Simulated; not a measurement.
# Magnetic state of EuCuP from several starts, part 2 of 2

A self-consistent run ends on one state, which hangs on the start. Several orders of EuCuP are therefore started and their energies compared.

Plane-wave spin-polarised DFT; first run at PBEsol with U = 6 eV on Eu f; each input names its own settings.

So far, largest site moment (μB): step 2 (order 1, typed as ferro ++) 6.89; step 3 (run 2 (antiferro q=(0,1/2,0) +−+−)) 6.88.

### Step 4. Start 3: antiferro q=(0,0,1/2) +−+−

Level of this step: PBEsol with U = 6 eV on Eu f; plane-wave spin-polarised DFT, collinear, default PAW files, self-consistent single point.

A self-consistent run from these starting moments shows which magnetic state they lead to.

The cell is doubled to 12 atoms to hold this order.

This run holds the same structure in another cell (b 8.079 → 4.039 Å, c 8.289 → 16.579 Å).

Input file input.yaml:

```yaml
crystal:
  lattice:
    - [4.0393754261, 0.0, 0.0]
    - [-2.0196877131, 3.4982017344, 0.0]
    - [0.0, 0.0, 16.57878428]
  atoms:
    - { symbol: Eu, position: [0.0, 0.0, 0.0], spin: 7.0 }
    - { symbol: Eu, position: [0.0, 0.0, 0.5], spin: -7.0 }
    - { symbol: Eu, position: [0.0, 0.0, 0.25], spin: 7.0 }
    - { symbol: Eu, position: [0.0, 0.0, 0.75], spin: -7.0 }
    - { symbol: Cu, position: [0.66666667, 0.33333333, 0.125] }
    - { symbol: Cu, position: [0.66666667, 0.33333333, 0.625] }
    - { symbol: Cu, position: [0.33333333, 0.66666667, 0.375] }
    - { symbol: Cu, position: [0.33333333, 0.66666667, 0.875] }
    - { symbol: P, position: [0.66666667, 0.33333333, 0.375] }
    - { symbol: P, position: [0.66666667, 0.33333333, 0.875] }
    - { symbol: P, position: [0.33333333, 0.66666667, 0.125] }
    - { symbol: P, position: [0.33333333, 0.66666667, 0.625] }
magnetization:
  spin_polarized: true
kpoints:
  mp_grid: { grid: [10, 10, 2] }
hamiltonian:
  xc: pbesol
  hubbard:
    sites: [{ species: Eu, l: f, u_eff: 6.0 }]
    projectors: ortho-atomic
scf:
  occupations: { method: fermi_dirac, width: 0.05 }
  lower_state_search: "off"
checkpoint:
  write: ground.run
  compress: false
  write_wavefunctions: false
  write_every: 100000
```

Started as:

```sh
$ dft run input.yaml --threads 4 --pin off --max-ram 8192MiB --backend cpu --events-out ev --progress --plain --runs-dir out
```

Numbers of over 12 decimals in the logs are rounded to 6 here.

Log:

```text
[...]
Crystal: 12 atoms, lattice volume = 234.267 Å³
Basis set: ecut = 420 eV, 4591 PW (Γ)
Bands: 116, of which v1, the nominal top of the filled ones, is band 82 counted from 1 (81 counted from 0)
Symmetry: 12 space group operations
[...]
k-points: 28 of 200 (time reversal used)
[...]
Starting moments: Σ|m| = 28 μB on 4 of 12 sites
[...]
Free energy (F): -63982.495529 eV
[...]
Internal energy: -63982.477677 eV  (E = F + TS)
E sigma→0 (E₀):  -63982.486603 eV
Entropy (-TS):   -0.017852 eV (-1.488 meV/atom)
Fermi energy:    12.410169 eV
[...]
Occupation matrices written to <dir>
[key lines of the parts left out:]
SCF converged after 17 iterations
Magnetization: 0.0000 μB (82.0000 up, 82.0000 down)
```

Wall time 28 s (4 threads of Intel Xeon Platinum 8488C (Sapphire Rapids), shared host); peak memory 1.7 GiB; 1.8 min of CPU time.

Site moment by atom:

```csv
atom,site moment (μB)
Eu1,6.89
Eu2,-6.89
Eu3,6.89
Eu4,-6.89
Cu5,-0.02
Cu6,0.02
Cu7,0.00
Cu8,0.00
P9,0.00
P10,0.00
P11,-0.05
P12,0.05
```

The run ends antiferromagnetic, with moments up to 6.89 μB, 1.37 meV an atom above the first run in free energy.

### Step 5. Start 4: antiferro +−

input.yaml, the sections that differ from step 4:

```yaml
crystal:
  lattice:
    - [4.0393754261, 0.0, 0.0]
    - [-2.0196877131, 3.4982017344, 0.0]
    - [0.0, 0.0, 8.28939214]
  atoms:
    - { symbol: Eu, position: [0.0, 0.0, 0.0], spin: 7.0 }
    - { symbol: Eu, position: [0.0, 0.0, 0.5], spin: -7.0 }
    - { symbol: Cu, position: [0.66666667, 0.33333333, 0.25] }
    - { symbol: Cu, position: [0.33333333, 0.66666667, 0.75] }
    - { symbol: P, position: [0.66666667, 0.33333333, 0.75] }
    - { symbol: P, position: [0.33333333, 0.66666667, 0.25] }
kpoints:
  mp_grid: { grid: [10, 10, 4] }
# magnetization, hamiltonian, scf, checkpoint: as in step 4
```

Log:

```text
[...]
Crystal: 6 atoms, lattice volume = 117.134 Å³
Basis set: ecut = 420 eV, 2307 PW (Γ)
Bands: 58, of which v1, the nominal top of the filled ones, is band 41 counted from 1 (40 counted from 0)
Symmetry: 12 space group operations
[...]
k-points: 50 of 400
[...]
Starting moments: Σ|m| = 14 μB on 2 of 6 sites
[...]
Per-site moments (μB) at R_I (Å): [(6.890164, 1.286939), (-6.890164, 1.286939), (-1.824733895415224e-8, 0.962005), (-1.8247339020234383e-8, 0.962005), (-1.66937676893914e-8, 0.962005), (-1.669376785774835e-8, 0.962005)]
Free energy (F): -31991.240293 eV
[...]
Internal energy: -31991.231005 eV  (E = F + TS)
E sigma→0 (E₀):  -31991.235649 eV
Entropy (-TS):   -0.009288 eV (-1.548 meV/atom)
Fermi energy:    12.449076 eV
[...]
Occupation matrices written to <dir>
[key lines of the parts left out:]
SCF converged after 16 iterations
Magnetization: 0.0000 μB (41.0000 up, 41.0000 down)
```

It took 12 s on 4 threads; peak memory 0.96 GiB; 47 s of CPU time.

The run ends antiferromagnetic, with moments up to 6.89 μB, 2.62 meV an atom above the first run in free energy.

### Step 6. Start 5: antiferro q=(0,1/2,1/2) +−+−

The cell is doubled to 12 atoms to hold this order.

input.yaml, the sections that differ from step 5:

```yaml
crystal:
  lattice:
    - [4.0393754261, 0.0, 0.0]
    - [-4.0393754262, 6.9964034688, 0.0]
    - [-2.0196877131, 3.4982017344, 8.28939214]
  atoms:
    - { symbol: Eu, position: [0.0, 0.0, 0.0], spin: 7.0 }
    - { symbol: Eu, position: [0.0, 0.5, 0.0], spin: -7.0 }
    - { symbol: Eu, position: [0.0, 0.75, 0.5], spin: 7.0 }
    - { symbol: Eu, position: [0.0, 0.25, 0.5], spin: -7.0 }
    - { symbol: Cu, position: [0.66666667, 0.041666665, 0.25] }
    - { symbol: Cu, position: [0.66666667, 0.541666665, 0.25] }
    - { symbol: Cu, position: [0.33333333, 0.958333335, 0.75] }
    - { symbol: Cu, position: [0.33333333, 0.458333335, 0.75] }
    - { symbol: P, position: [0.66666667, 0.791666665, 0.75] }
    - { symbol: P, position: [0.66666667, 0.291666665, 0.75] }
    - { symbol: P, position: [0.33333333, 0.208333335, 0.25] }
    - { symbol: P, position: [0.33333333, 0.708333335, 0.25] }
kpoints:
  mp_grid: { grid: [9, 9, 9] }
# magnetization, hamiltonian, scf, checkpoint: as in step 5
```

Log:

```text
[...]
Crystal: 12 atoms, lattice volume = 234.267 Å³
Basis set: ecut = 420 eV, 4587 PW (Γ)
Bands: 116, of which v1, the nominal top of the filled ones, is band 82 counted from 1 (81 counted from 0)
Symmetry: 4 space group operations
[...]
k-points: 125 of 729 (time reversal used)
[...]
Starting moments: Σ|m| = 28 μB on 4 of 12 sites
[...]
Free energy (F): -63982.468078 eV
[...]
Internal energy: -63982.452314 eV  (E = F + TS)
E sigma→0 (E₀):  -63982.460196 eV
Entropy (-TS):   -0.015765 eV (-1.314 meV/atom)
Fermi energy:    12.435890 eV
[...]
Occupation matrices written to <dir>
[key lines of the parts left out:]
SCF converged after 18 iterations
Magnetization: 0.0000 μB (82.0000 up, 82.0000 down)
```

It took 2.1 min on 4 threads; peak memory 4.7 GiB; 8.2 min of CPU time.

The run ends antiferromagnetic, with moments up to 6.88 μB, 3.66 meV an atom above the first run in free energy.

### Step 7. Start 6: antiferro q=(0,1/2,0) +−−+

The cell is doubled to 12 atoms to hold this order.

input.yaml, the sections that differ from step 6:

```yaml
crystal:
  lattice:
    - [4.0393754261, 0.0, 0.0]
    - [-4.0393754262, 6.9964034688, 0.0]
    - [0.0, 0.0, 8.28939214]
  atoms:
    - { symbol: Eu, position: [0.0, 0.0, 0.0], spin: 7.0 }
    - { symbol: Eu, position: [0.0, 0.5, 0.0], spin: -7.0 }
    - { symbol: Eu, position: [0.0, 0.0, 0.5], spin: -7.0 }
    - { symbol: Eu, position: [0.0, 0.5, 0.5], spin: 7.0 }
    - { symbol: Cu, position: [0.66666667, 0.166666665, 0.25] }
    - { symbol: Cu, position: [0.66666667, 0.666666665, 0.25] }
    - { symbol: Cu, position: [0.33333333, 0.333333335, 0.75] }
    - { symbol: Cu, position: [0.33333333, 0.833333335, 0.75] }
    - { symbol: P, position: [0.66666667, 0.166666665, 0.75] }
    - { symbol: P, position: [0.66666667, 0.666666665, 0.75] }
    - { symbol: P, position: [0.33333333, 0.333333335, 0.25] }
    - { symbol: P, position: [0.33333333, 0.833333335, 0.25] }
kpoints:
  mp_grid: { grid: [10, 5, 4] }
# magnetization, hamiltonian, scf, checkpoint: as in step 6
```

Log:

```text
[...]
Crystal: 12 atoms, lattice volume = 234.267 Å³
Basis set: ecut = 420 eV, 4613 PW (Γ)
Bands: 116, of which v1, the nominal top of the filled ones, is band 82 counted from 1 (81 counted from 0)
Symmetry: 8 space group operations
[...]
k-points: 54 of 200
[...]
Starting moments: Σ|m| = 28 μB on 4 of 12 sites
[...]
Free energy (F): -63982.467282 eV
[...]
Internal energy: -63982.451298 eV  (E = F + TS)
E sigma→0 (E₀):  -63982.459290 eV
Entropy (-TS):   -0.015984 eV (-1.332 meV/atom)
Fermi energy:    12.444897 eV
[...]
Occupation matrices written to <dir>
[key lines of the parts left out:]
SCF converged after 16 iterations
Magnetization: 0.0000 μB (82.0000 up, 82.0000 down)
```

Run time: 27 s. Hardware: 4 threads; peak memory 2.6 GiB; 1.7 min of CPU time.

The run ends antiferromagnetic, with moments up to 6.88 μB, 3.73 meV an atom above the first run in free energy.

### Step 8. Ranking

Lowest of the starts tried; no proof of the ground state. Ranking, by row:

```csv
typed order,final state,order kept,energy over the lowest (meV an atom),energy (meV a magnetic atom),largest moment (μB),net moment (μB a cell),atoms
ferro ++,ferromagnetic,yes,0,0,6.89,14.06,6
"antiferro q=(0,0,1/2) +-+-",antiferromagnetic,yes,1.374,4.123,6.89,0,12
antiferro +-,antiferromagnetic,yes,2.62,7.859,6.89,0,6
"antiferro q=(0,1/2,0) +-+-",antiferromagnetic,yes,3.612,10.84,6.883,0,12
"antiferro q=(0,1/2,1/2) +-+-",antiferromagnetic,yes,3.662,10.99,6.881,0,12
"antiferro q=(0,1/2,0) +--+",antiferromagnetic,yes,3.728,11.19,6.881,0,12
```

### Step 9. Do the couplings give these energies?

Couplings from a run on the lowest state (constrained moments), the nearest shells, then any above a tenth of the largest J:

```csv
pair,distance (Å),mean J (meV),range within the shell (meV)
Eu–Eu,4.04,0.814,0
Eu–Eu,4.14,0.495,0
Eu–Eu,5.79,0.115,0
Eu–Eu,7.00,0.0235,0
Eu–Eu,8.08,0.0797,0
Eu–Eu,8.13,0.0879,0
Eu–Eu,8.29,0.0297,0
Eu–Eu,9.08,0.0152,0
```

With E = −Σ J e·e over ordered pairs, summed pair by pair out to 11.46 Å, the orders cost (meV a magnetic atom):

```csv
typed order,self-consistent,from the couplings
ferro ++,0.0,0.0
"antiferro q=(0,0,1/2) +-+-",4.1,4.0
antiferro +-,7.9,7.3
"antiferro q=(0,1/2,0) +-+-",10.8,10.3
"antiferro q=(0,1/2,1/2) +-+-",11.0,10.7
"antiferro q=(0,1/2,0) +--+",11.2,11.0
```

### Step 10. Results

```json
{
 "lowest state found": "ferromagnetic (typed ferro ++)",
 "largest site moment in that state": "6.89 μB",
 "net moment a cell in that state": "14.1 μB",
 "next state": "antiferromagnetic, 4.12 meV a magnetic atom higher"
}
```

**Reading.** Of the runs that finished, the ferromagnetic state from the start «ferro ++» lies lowest, with moments up to 6.89 μB, 4.1 meV a magnetic atom below the next, an antiferromagnetic state. The moments on Eu change by no more than 1 % between the orders, so they keep their size. The couplings rank the orders as the self-consistent runs do; the largest miss is 0.525 meV, on an order at 7.86 meV.

**Limits.** The k meshes of the cells are not all equivalent, which blurs small differences. Only free energies at a smearing of 0.05 eV are compared; with states at the Fermi level the differences shift at zero width. Only 6 distinct end states were reached, which is no proof of the ground state: further patterns and wavevectors are not in the ranking. The cell is a computed entry of a database, at its computed volume; whether it is the phase that this substance takes at low temperature was not checked, so the results belong to this structure alone. The program's own search for lower states was off in the run that this rests on. The 4f shell is half filled, so it carries no orbital moment to first order.

[Logs and program files are shortened in this print: banners, set-up blocks, solver, clock and traceback lines can be left out without a mark of their own.]

[Logs are printed without paths, hosts, clocks, repeated set-up lines and the standing remarks that a program may print on its own settings, such as how far it seeks lower states.]

[Hosts, paths, dates, database ids (printed as entryN), source tags and the programs' standing remarks are cut or masked in the printed files.]

[Where a cell is said to come from a database of computed structures, the database is the Materials Project.]
